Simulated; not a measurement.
## EuCu2Sn2: parallel and opposed starts: cost of one run

PBEsol with U = 6 eV on Eu f; plane-wave spin-polarised DFT, collinear, default PAW files, self-consistent single point. The cell holds 5 atoms.

input.yaml reads:

```yaml
crystal:
  lattice:
    - [5.5867565948, -2.14516121, 0.0]
    - [5.5867565948, 2.14516121, 0.0]
    - [-1.5245850543, 0.0, 4.5056535195]
  atoms:
    - { symbol: Eu, position: [0.0, 0.0, 0.0], spin: 7.0 }
    - { symbol: Cu, position: [0.25785662, 0.25785662, 0.85591815] }
    - { symbol: Cu, position: [0.74214338, 0.74214338, 0.14408185] }
    - { symbol: Sn, position: [0.64098074, 0.64098074, 0.57185733] }
    - { symbol: Sn, position: [0.35901926, 0.35901926, 0.42814267] }
magnetization:
  spin_polarized: true
kpoints:
  mp_grid: { grid: [8, 8, 8] }
hamiltonian:
  xc: pbesol
  hubbard:
    sites: [{ species: Eu, l: f, u_eff: 6.0 }]
    projectors: ortho-atomic
scf:
  occupations: { method: fermi_dirac, width: 0.1 }
checkpoint:
  write: ground.run
  compress: false
  write_wavefunctions: false
  write_every: 100000
output:
  write_density: true
  write_potential: true
  elf: true
  volumetric_format: npy
```

Launch:

```
$ dft run input.yaml --threads 4 --pin off --max-ram 8192MiB --backend cpu --events-out ev --progress --plain --runs-dir out
```

The cutoff in use is 420 eV. For reference, a run of the same kind (10 atoms, 132 k-points, 108 bands, 4,203 plane waves and two spins; 22 SCF cycles) took 4.1 min and 4.5 GiB on the same hardware.

Q: Estimate wall time and peak memory on 4 threads of Intel Xeon Platinum 8559C (Emerald Rapids), shared host.

A cutoff of 420 eV is a sphere of radius 10.5 Å⁻¹, so a cell of 108 Å³ holds about V·G³/6π² = 2,111 plane waves. Symmetry cuts the 8×8×8 mesh from 512 to 150 points. The run has 150 k-points, 55 bands, 2,101 plane waves and two spins. Taking the work of a cycle as k-points × spins × bands × plane waves, that is 0.29 times the reference, or 70 s at the reference's 22 cycles. The run needed 18 SCF cycles, which makes it about 58 s. One copy of the wavefunctions takes 0.52 GiB at 16 bytes a coefficient, against 1.8 GiB in the reference; grids, projectors and work arrays come on top. Measured: about 51 s, with a peak of 1.5 GiB. The estimate holds within 25 %.

[Logs and program files are shortened in this print: banners, set-up blocks, solver, clock and traceback lines can be left out without a mark of their own.]

[Logs are printed without paths, hosts, clocks, repeated set-up lines and the standing remarks that a program may print on its own settings, such as how far it seeks lower states.]

[Hosts, paths, dates, database ids (printed as entryN), source tags and the programs' standing remarks are cut or masked in the printed files.]

[Where a cell is said to come from a database of computed structures, the database is the Materials Project.]
